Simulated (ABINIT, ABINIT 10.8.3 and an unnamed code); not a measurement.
## TlCl (Pm-3m): Bethe-Salpeter spectra with ABINIT

Aim: the absorption spectrum of TlCl (Pm-3m) with electron-hole interaction, and what each part of the kernel does.

Calculated with ABINIT 10.8.3 and the unnamed code; PBE and many-body steps on it, plane waves.

The database entry behind the starting cell differs from later determinations by our own check (0.1 to 0.3 % short, probably kX units), so it need not match the best structure at ambient conditions.

**1. Starting point**

The structure is cubic, space group Pm-3m (No. 221). Conventional cell: a = 3.834 Å, b = 3.834 Å, c = 3.834 Å, α = 90.00°, β = 90.00°, γ = 90.00°. Tl has 8 Cl at 3.32 Å nearest. Nearest to Cl lie 8 Tl at 3.32 Å. Farther neighbours and most contacts between anions are not listed.

The cell and positions come from the Crystallography Open Database and are kept as given unless a step says otherwise. Spin-orbit coupling is left out unless a step names it.

**2. Empty states on the mesh, 4×4×4 mesh, 66 bands**

This step: ABINIT 10.8.3; DFT, PBE, plane waves, norm-conserving pseudopotentials.

The sums over transitions need many empty states on a uniform mesh; this step solves for them.

Contents of run.abi:

```
acell 3*1.0 Angstrom
rprim 
  3.834000000000 0.000000000000 0.000000000000
  0.000000000000 3.834000000000 0.000000000000
  0.000000000000 0.000000000000 3.834000000000
ntypat 2
znucl 81 17
natom 2
typat 1 2
xred 
  0.000000000000 0.000000000000 0.000000000000
  0.500000000000 0.500000000000 0.500000000000
pp_dirpath "pseudos"
pseudos "Tl.upf, Cl.upf"
ecut 27
ngkpt 4 4 4
nshiftk 1
shiftk 0 0 0
kptopt 1
chksymbreak 0
iscf -2
irdden 1
istwfk *1
nband 66
nbdbuf 6
tolwfr 1e-09
nstep 60
prtvol 0
indata_prefix "in"
outdata_prefix "out"
tmpdata_prefix "tmp"
```

On the command line:

```sh
$ OMP_NUM_THREADS=1 mpirun -n 4 abinit run.abi > log
```

Numbers of over 12 decimals in the logs are rounded to 6 here.

Output:

```text
.Version 10.8.3 of ABINIT. v10.8.2 released Aug 2026.

 Symmetries : space group Pm -3 m (#221); Bravais cP (primitive cubic)
[... echo of the input left out ...]
== DATASET  1 ==================================================================
-   mpi_nproc: 4, omp_nthreads: 1 (-1 if OMP is not activated)

--- !DatasetInfo
iteration_state: {dtset: 1, }
dimensions: {natom: 2, nkpt: 10, mband: 66, nsppol: 1, nspinor: 1, nspden: 1, mpw: 2560, }
cutoff_energies: {ecut:  27.0, pawecutdg:  -1.0, }
[...]
1.66833    1.69453    1.69453    1.69453    1.73430    1.75597    1.75597    1.75597
   1.79688    1.79688    1.86488    1.86540    1.86540    1.86540    1.90213    2.00765
   2.00872    2.00981
 prteigrs : prtvol=0 or 1, do not print more k-points.

== END DATASET(S) ==============================================================
================================================================================

 -outvars: echo values of variables after computation  --------
            nband          66
             nkpt          10
          spgroup         221
 [... the other variables as echoed above ...]

 Calculation completed.
```

It took 10 s on 4 MPI ranks of Arm Neoverse V2, shared host; peak memory 0.28 GiB; 41 s of CPU time.

This step gave:

| Quantity | Value |
| --- | --- |
| gap | 2.083 eV |
| k of the valence top | 0.5, 0, 0 |
| k of the conduction bottom | 0.5, 0, 0 |
| least direct gap | 2.083 eV |
| k points computed | 10 |
| lowest point of the top converged band, above the valence top | 46.44 eV |

On this mesh the gap is 2.083 eV.

The density comes from a self-consistent run that is not shown.

**3. Screening, 4×4×4 mesh, 60 bands, screening to 119.7 eV**

The RPA dielectric matrix is built and inverted for each q.

This step: RPA screening on PBE, plane waves, norm-conserving pseudopotentials.

Changes to run.abi since step 2:

```diff
@@ -20,10 +20,11 @@
 chksymbreak 0
-iscf -2
-irdden 1
 istwfk *1
-nband 66
-nbdbuf 6
-tolwfr 1e-09
-nstep 60
-prtvol 0
+occopt 1
+irdwfk 1
+optdriver 3
+nband 60
+ecuteps 4.4
+inclvkb 2
+awtr 1
+symchi 1
 indata_prefix "in"
```

Output:

```text
.Version 10.8.3 of ABINIT. v10.8.2 released Aug 2026.

 Symmetries : space group Pm -3 m (#221); Bravais cP (primitive cubic)
[... echo of the input left out ...]
== DATASET  1 ==================================================================
-   mpi_nproc: 4, omp_nthreads: 1 (-1 if OMP is not activated)

--- !DatasetInfo
iteration_state: {dtset: 1, }
dimensions: {natom: 2, nkpt: 10, mband: 60, nsppol: 1, nspinor: 1, nspden: 1, mpw: 2560, }
cutoff_energies: {ecut:  27.0, pawecutdg:  -1.0, }
[...]
--------------------------------------------------------------------------------
[... chi0 elements left out ...]
 For q-point:  0.000010 0.000020 0.000030
  dielectric constant =   5.4870
  dielectric constant without local fields =   6.5588

  Average fulfillment of the sum rule on Im[epsilon] for q-point    1 :     66.11  [%]
[... wings left out ...]
  q-point number  2        q = ( 0.250000, 0.000000, 0.000000) [r.l.u.]
--------------------------------------------------------------------------------
[... chi0 elements left out ...]
  Average fulfillment of the sum rule on Im[epsilon] for q-point    2 :     96.53  [%]

 [... 8 further q-points ...]
```

Wall time 11 s (4 MPI ranks); peak memory 0.55 GiB; 42 s of CPU time.

This step gave:

```yaml
eps_infinity_with_local_fields_on_this_mesh_along_the_program_s_q_direction: 5.487
the_same_without_local_fields: 6.559
plasma_frequency: 22.12 eV
plane_waves_in_the_screening_matrix: 171
```

Local fields lower ε∞ by 16 %. On a Γ-centred mesh this coarse the value itself is usually too large, while a short band sum pulls it down.

**4. Self-energy, 4×4×4 mesh, 60 bands, screening to 119.7 eV**

The self-energy is evaluated for the states that the input lists, and the levels follow from it, in one-shot runs by the linearised quasiparticle equation.

This step: G0W0 on PBE, plane waves, norm-conserving pseudopotentials.

Changes to run.abi since step 3:

```diff
@@ -23,8 +23,17 @@
 irdwfk 1
-optdriver 3
+optdriver 4
 nband 60
+gwcalctyp 0
+ecutsigx 27
+symsigma 1
+nkptgw 2
+kptgw 
+  0.5000000000 0.0000000000 0.0000000000
+  0.0000000000 0.0000000000 0.0000000000
+bdgw 
+  8 13
+  8 12
 ecuteps 4.4
-inclvkb 2
-awtr 1
-symchi 1
+irdscr 1
+ppmodel 1
 indata_prefix "in"
```

Output:

```text
.Version 10.8.3 of ABINIT. v10.8.2 released Aug 2026.

 Symmetries : space group Pm -3 m (#221); Bravais cP (primitive cubic)
[... echo of the input left out ...]
== DATASET  1 ==================================================================
-   mpi_nproc: 4, omp_nthreads: 1 (-1 if OMP is not activated)

--- !DatasetInfo
iteration_state: {dtset: 1, }
dimensions: {natom: 2, nkpt: 10, mband: 60, nsppol: 1, nspinor: 1, nspden: 1, mpw: 2560, }
cutoff_energies: {ecut:  27.0, pawecutdg:  -1.0, }
[...]
Band     E0 <VxcDFT>   SigX SigC(E0)      Z dSigC/dE  Sig(E)    E-E0       E
[...]
11   9.879  -8.588  -3.822  -3.823   0.827  -0.210  -7.809   0.780  10.659
       12   9.879  -8.588  -3.822  -3.823   0.827  -0.210  -7.809   0.780  10.659

== END DATASET(S) ==============================================================
================================================================================

 -outvars: echo values of variables after computation  --------
           etotal      0.0000000000E+00
            nband          60
             nkpt          10
          spgroup         221
 [... the other variables as echoed above ...]

 Calculation completed.
```

Wall time 5.2 s (4 MPI ranks); peak memory 0.48 GiB; 20 s of CPU time.

Numbers from this step:

```
G0W0 gap on the points computed              : 3.136 eV
starting gap on the mesh                     : 2.083 eV
k of the valence top                         : 0.5, 0, 0
k of the conduction bottom                   : 0.5, 0, 0
least direct G0W0 gap on the computed points : 3.136 eV
```

The gap on the mesh goes from 2.08 eV to 3.14 eV, a correction of +1.05 eV.

The gap opens by 1.053 eV; the next steps shift the empty bands rigidly by 1.053 eV.

**5. Excitons**

Light makes an electron and a hole together. The Bethe-Salpeter equation adds their screened attraction and their exchange, in a window of bands around the gap.

This step: Bethe-Salpeter equation on PBE with a scissors shift, plane waves, norm-conserving pseudopotentials.

Changes to run.abi since step 4:

```diff
@@ -23,17 +23,17 @@
 irdwfk 1
-optdriver 4
-nband 60
-gwcalctyp 0
-ecutsigx 27
-symsigma 1
-nkptgw 2
-kptgw 
-  0.5000000000 0.0000000000 0.0000000000
-  0.0000000000 0.0000000000 0.0000000000
-bdgw 
-  8 13
-  8 12
-ecuteps 4.4
+optdriver 99
+bs_calctype 1
+mbpt_sciss 1.053 eV
+bs_loband 7
+nband 13
+bs_exchange_term 1
+bs_coulomb_term 11
+bs_coupling 0
+bs_algorithm 1
+bs_freq_mesh 0 9 0.05 eV
+zcut 0.15 eV
+ecuteps 4
+ecutwfn 13.5
+inclvkb 2
 irdscr 1
-ppmodel 1
 indata_prefix "in"
```

Output:

```text
.Version 10.8.3 of ABINIT. v10.8.2 released Aug 2026.

 Symmetries : space group Pm -3 m (#221); Bravais cP (primitive cubic)
[... echo of the input left out ...]
== DATASET  1 ==================================================================
-   mpi_nproc: 4, omp_nthreads: 1 (-1 if OMP is not activated)

--- !DatasetInfo
iteration_state: {dtset: 1, }
dimensions: {natom: 2, nkpt: 10, mband: 13, nsppol: 1, nspinor: 1, nspden: 1, mpw: 920, }
cutoff_energies: {ecut:  13.5, pawecutdg:  -1.0, }
electrons: {nelect:   2.00000000E+01, charge:   0.00000000E+00, occopt:   1.00000000E+00, tsmear:   1.00000000E-02, }

 Exciton: Calculation of dielectric properties by solving the Bethe-Salpeter equation
 in frequency domain and reciprocal space on a transitions basis set.
 Based on a program developed by L. Reining, V. Olevano, F. Sottile,
 S. Albrecht, and G. Onida. Incorporated in ABINIT by M. Giantomassi.

.Using double precision arithmetic ; gwpc =  8

[... cell and pseudopotentials left out ...]
--------------------------------------------------------------------------------

 ==== K-mesh for the wavefunctions ====
 Number of points in the irreducible wedge :    10
[... list of points left out ...]
 Together with 48 symmetry operations and time-reversal symmetry
 yields    64 points in the full Brillouin Zone.

 ==== Q-mesh for the screening function ====
 Number of points in the irreducible wedge :    10
[... list of points left out ...]
 Together with 48 symmetry operations and time-reversal symmetry
 yields    64 points in the full Brillouin Zone.

 vcoul_init : cutoff-mode = AUXILIARY_FUNCTION
 q-points for optical limit:   1
     1)      0.000010    0.000020    0.000030
 setmesh: FFT mesh size selected  =    20x   20x   20
          total number of points  =         8000

 ==== Fundamental parameters for the solution of the Bethe-Salpeter equation: ====
 Algorithm: Direct diagonalization.
 Dimension of the v, W matrices,  npweps  = 147
 Cutoff for the wavefunctions,    npwwfn  = 895
 Number of k-points in the IBZ,   nkibz   = 10
 Highest empty band included,     nband   = 13
 === Spin UP ===
 Number of resonant transitions          768
 Lowest occupied state                   7
 Highest occupied state                  10
 Lowest unoccupied state                 11
 Highest unoccupied state                13
 Minimum frequency [eV]           Emin    =   0.00
 Maximum frequency [eV]           Emax    =   9.00
 Frequency step [eV]              dE      =   0.05
 Lorentzian broadening [eV]       eta     =   0.15
 RPA L0 with KS energies and KS wavefunctions
 Scissors operator energy [eV] =          1.05
 Local fields effects (v term) included
 Excitonic effects (W term) included
 Full W_GG' included
 W is read from an external SCR file
 Resonant-only calculation (Hermitian case)

 Calculating epsilon_Macro(q-->0,w), along the following directions:
 q = (  1.153111  0.000000  0.000000) [r.l.u.]
 q = (  0.000000  1.153111  0.000000) [r.l.u.]
 q = (  0.000000  0.000000  1.153111) [r.l.u.]
 q = (  1.153111  0.000000  0.000000) [r.l.u.]
 q = (  0.000000  1.153111  0.000000) [r.l.u.]
 q = (  0.000000  0.000000  1.153111) [r.l.u.]
 Number of electrons calculated from density =   19.9670; Expected =   20.0000
 average of density, n =  0.052500
 r_s =    1.6567
 omega_plasma =   22.1022 [eV]

. Writing resonant excitonic Hamiltonian on file out_BSR; file size=   0.00 [Gb].
 Direct diagonalization of the resonant excitonic Hamiltonian, Matrix size= 768
. Using LAPACK sequential version.
 Excitonic eigenvalues in eV up to n=   32
   2.67682   2.67690   2.67698   3.73444   3.73463   3.73469   3.76633   3.76645
   3.76649   4.98817   4.99028   4.99085   5.05842   5.06015   5.06119   5.09062
   5.09335   5.09354   5.10410   5.10830   5.10961   5.11164   5.11400   5.11458
   5.12155   5.12259   5.12377   5.12626   5.12680   5.12774   5.13021   5.13101

 First excitonic eigenvalue=    2.68 [eV]
 Last  excitonic eigenvalue=   13.02 [eV]

 GW  direct gap       3.14  0.00 [eV]
 EXC direct gap       2.68  0.00 [eV]
 EXC binding energy   0.46  0.00 [eV]

 Excitonic eigenvalues up to the GW energy gap [eV]
  1 (  2.68  0.00)
  2 (  2.68  0.00)
  3 (  2.68  0.00)

 Macroscopic dielectric function:
 omega [eV] <KS_RPA_nlf>  <GW_RPA_nlf>  <BSE>
   0.0000   5.6078   0.0000   4.7189   0.0000   5.2846   0.0000
   0.0500   5.6085   0.0048   4.7192   0.0020   5.2851   0.0033
   0.1000   5.6109   0.0096   4.7202   0.0040   5.2867   0.0065
   0.1500   5.6148   0.0144   4.7218   0.0060   5.2894   0.0098
   0.2000   5.6204   0.0193   4.7241   0.0080   5.2932   0.0131
   0.2500   5.6275   0.0242   4.7271   0.0100   5.2981   0.0165
   0.3000   5.6363   0.0293   4.7308   0.0120   5.3041   0.0199
   0.3500   5.6468   0.0345   4.7351   0.0141   5.3113   0.0233
   0.4000   5.6591   0.0399   4.7401   0.0162   5.3196   0.0268
   0.4500   5.6731   0.0455   4.7458   0.0183   5.3290   0.0304

 Writing KS-RPA macroscopic dielectric function without local fields to file: out_RPA_NLF_MDF
 Writing GW-RPA macroscopic dielectric function without local fields to file: out_GW_NLF_MDF
 Writing EXC Macroscopic dielectric function to file: out_EXC_MDF

== END DATASET(S) ==============================================================
================================================================================

 -outvars: echo values of variables after computation  --------
           etotal      0.0000000000E+00
            nband          13
             nkpt          10
          spgroup         221
 [... the other variables as echoed above ...]

 Calculation completed.
```

It took 7.6 s on 4 MPI ranks; peak memory 0.33 GiB; 30 s of CPU time.

Numbers from this step:

```yaml
direct_gap_of_the_transition_levels: 3.136 eV
transitions_in_the_window: 768
first_strong_exciton_over_a_fiftieth_of_the_strongest_listed: 2.677 eV
lowest_state: 2.677 eV
binding_of_the_lowest_state_below_the_direct_gap: 0.4592 eV
coulomb_term_of_one_mesh_cell: 0.4860 eV
```

The binding is 0.94 times the screened Coulomb term of one mesh cell (0.49 eV), so it is not shown settled.

The lowest state lies at 2.677 eV, 0.459 eV under the direct gap.

Lines within 3 meV are set at the lowest of them, and the highest group, which the list may cut short, is left out. Lines of the exciton spectrum (strongest = 100):

```tsv
position (eV)	lines merged	oscillator strength, relative
2.677	3	62
3.734	3	65
3.766	3	0.0
4.988	3	100
5.058	3	65
```

The ε₂ has structure finer than the step of the table below, so its rows give means over 0.25 eV, whole bins alone (the curve runs from 0 to 9 eV). Peaks (eV: height): BSE 2.700: 5.89, 3.750: 6.54, 5.050: 19.6, 5.850: 13.3, 7.150: 6.04; no electron-hole interaction 3.150: 5.01, 4.250: 4.54, 5.650: 16.1, 6.350: 16.9, 7.600: 8.18, 8.800: 4.35; Kohn-Sham, no shift 2.100: 4.98, 3.200: 4.51, 4.600: 16.1, 5.300: 17.0, 6.550: 8.16, 8.300: 5.57.

Mean over the three Cartesian directions of q; broadening 0.15 eV; transition window only. Limits: finite bands, cutoff and mesh; exchange with frozen shells missing; no spin-orbit coupling; coarse k mesh; exciton not shown settled in the k mesh. Table of ε₂ by photon energy; means over each step:

```tsv
photon energy (eV)	BSE	no electron-hole interaction	Kohn-Sham, no shift
0.25	0.0165	0.0100	0.0244
0.50	0.0342	0.0205	0.0516
0.75	0.0542	0.0319	0.0857
1.00	0.0786	0.0448	0.135
1.25	0.111	0.0604	0.218
1.50	0.157	0.0803	0.402
1.75	0.235	0.107	1.03
2.00	0.390	0.148	3.67
2.25	0.832	0.218	2.64
2.50	2.91	0.367	0.959
2.75	4.56	0.827	0.942
3.00	1.57	3.01	2.39
3.25	1.17	3.35	3.53
3.50	2.51	1.11	1.38
3.75	5.47	0.884	1.10
4.00	2.35	1.86	1.60
4.25	1.52	3.84	3.85
4.50	2.17	1.65	12.4
4.75	5.80	1.09	10.3
5.00	16.7	1.43	7.60
5.25	11.5	3.04	14.1
5.50	6.60	10.4	11.1
5.75	10.6	12.1	6.62
6.00	9.87	7.29	4.86
6.25	5.33	12.5	4.63
6.50	3.66	12.7	7.44
6.75	3.56	7.25	5.32
7.00	5.44	5.13	2.52
7.25	5.32	4.36	1.93
7.50	2.72	7.04	2.97
7.75	1.46	5.99	4.04
8.00	2.04	3.02	3.60
8.25	3.11	1.85	5.10
8.50	2.66	2.68	3.40
8.75	3.31	4.03	1.30
```

**6. Triplet (no exchange term)**

Changes to run.abi since step 5:

```diff
@@ -28,3 +28,3 @@
 nband 13
-bs_exchange_term 1
+bs_exchange_term 0
 bs_coulomb_term 11
@@ -32,3 +32,3 @@
 bs_algorithm 1
-bs_freq_mesh 0 9 0.05 eV
+bs_freq_mesh 0 7 0.05 eV
 zcut 0.15 eV
```

Output:

```text
.Version 10.8.3 of ABINIT. v10.8.2 released Aug 2026.

 Symmetries : space group Pm -3 m (#221); Bravais cP (primitive cubic)
[... echo of the input left out ...]
== DATASET  1 ==================================================================
-   mpi_nproc: 4, omp_nthreads: 1 (-1 if OMP is not activated)

--- !DatasetInfo
iteration_state: {dtset: 1, }
dimensions: {natom: 2, nkpt: 10, mband: 13, nsppol: 1, nspinor: 1, nspden: 1, mpw: 920, }
cutoff_energies: {ecut:  13.5, pawecutdg:  -1.0, }
electrons: {nelect:   2.00000000E+01, charge:   0.00000000E+00, occopt:   1.00000000E+00, tsmear:   1.00000000E-02, }

 Exciton: Calculation of dielectric properties by solving the Bethe-Salpeter equation
 in frequency domain and reciprocal space on a transitions basis set.
 Based on a program developed by L. Reining, V. Olevano, F. Sottile,
 S. Albrecht, and G. Onida. Incorporated in ABINIT by M. Giantomassi.

.Using double precision arithmetic ; gwpc =  8

[... cell and pseudopotentials left out ...]
--------------------------------------------------------------------------------

 ==== K-mesh for the wavefunctions ====
 Number of points in the irreducible wedge :    10
[... list of points left out ...]
 Together with 48 symmetry operations and time-reversal symmetry
 yields    64 points in the full Brillouin Zone.

 ==== Q-mesh for the screening function ====
 Number of points in the irreducible wedge :    10
[... list of points left out ...]
 Together with 48 symmetry operations and time-reversal symmetry
 yields    64 points in the full Brillouin Zone.

 vcoul_init : cutoff-mode = AUXILIARY_FUNCTION
 q-points for optical limit:   1
     1)      0.000010    0.000020    0.000030
 setmesh: FFT mesh size selected  =    20x   20x   20
          total number of points  =         8000
[...]
q = (  0.000000  0.000000  1.153111) [r.l.u.]
 Number of electrons calculated from density =   19.9670; Expected =   20.0000
 average of density, n =  0.052500
 r_s =    1.6567
 omega_plasma =   22.1022 [eV]

. Writing resonant excitonic Hamiltonian on file out_BSR; file size=   0.00 [Gb].
 Direct diagonalization of the resonant excitonic Hamiltonian, Matrix size= 768
. Using LAPACK sequential version.
 Excitonic eigenvalues in eV up to n=   32
   2.64958   2.65007   2.65025   3.71855   3.71880   3.71890   3.76477   3.76489
   3.76492   4.85580   4.86315   4.87381   5.02151   5.03468   5.03714   5.07017
   5.07321   5.07684   5.07818   5.08075   5.09237   5.10400   5.10451   5.10472
   5.11062   5.11172   5.11315   5.11383   5.11491   5.11643   5.11935   5.11995

 First excitonic eigenvalue=    2.65 [eV]
 Last  excitonic eigenvalue=   13.01 [eV]

 GW  direct gap       3.14  0.00 [eV]
 EXC direct gap       2.65  0.00 [eV]
 EXC binding energy   0.49  0.00 [eV]

 Excitonic eigenvalues up to the GW energy gap [eV]
  1 (  2.65  0.00)
  2 (  2.65  0.00)
  3 (  2.65  0.00)

 Macroscopic dielectric function:
 omega [eV] <KS_RPA_nlf>  <GW_RPA_nlf>  <BSE>
   0.0000   5.6078   0.0000   4.7189   0.0000   5.6550   0.0000
   0.0500   5.6085   0.0048   4.7192   0.0020   5.6557   0.0039
   0.1000   5.6109   0.0096   4.7202   0.0040   5.6576   0.0078
[...]
0.4000   5.6591   0.0399   4.7401   0.0162   5.6969   0.0321
   0.4500   5.6731   0.0455   4.7458   0.0183   5.7082   0.0364

 Writing KS-RPA macroscopic dielectric function without local fields to file: out_RPA_NLF_MDF
 Writing GW-RPA macroscopic dielectric function without local fields to file: out_GW_NLF_MDF
 Writing EXC Macroscopic dielectric function to file: out_EXC_MDF

== END DATASET(S) ==============================================================
================================================================================

 -outvars: echo values of variables after computation  --------
           etotal      0.0000000000E+00
            nband          13
             nkpt          10
          spgroup         221
 [... the other variables as echoed above ...]

 Calculation completed.
```

Run time: 7.7 s. Hardware: 4 MPI ranks; peak memory 0.33 GiB; 30 s of CPU time.

The lowest triplet lies at 2.650 eV; without spin-orbit coupling triplets are dark, so no spectrum is read.

[end of part 1 of 3]

[Paths, hosts, dates, memory and timing lines, banners, echoed tables and standing remarks are left out of the program output.]

[Logs are printed without paths, hosts, clocks, repeated set-up lines and the standing remarks that a program may print on its own settings, such as how far it seeks lower states.]

[Runs of the session that timed out or met a known fault of the program may be left out.]

[Hosts, paths, dates, database ids (printed as entryN), source tags and the programs' standing remarks are cut or masked in the printed files.]

[G0W0 gaps are taken among the corrected bands and points alone; a level outside them can change the order at an edge.]

[Where the unnamed code stands beside ABINIT at settings called matched, ABINIT's density can come from a denser mesh and the files from another edition; pairs whose starting gaps differed by over 0.03 eV were left out, so agreement reads better than it is.]
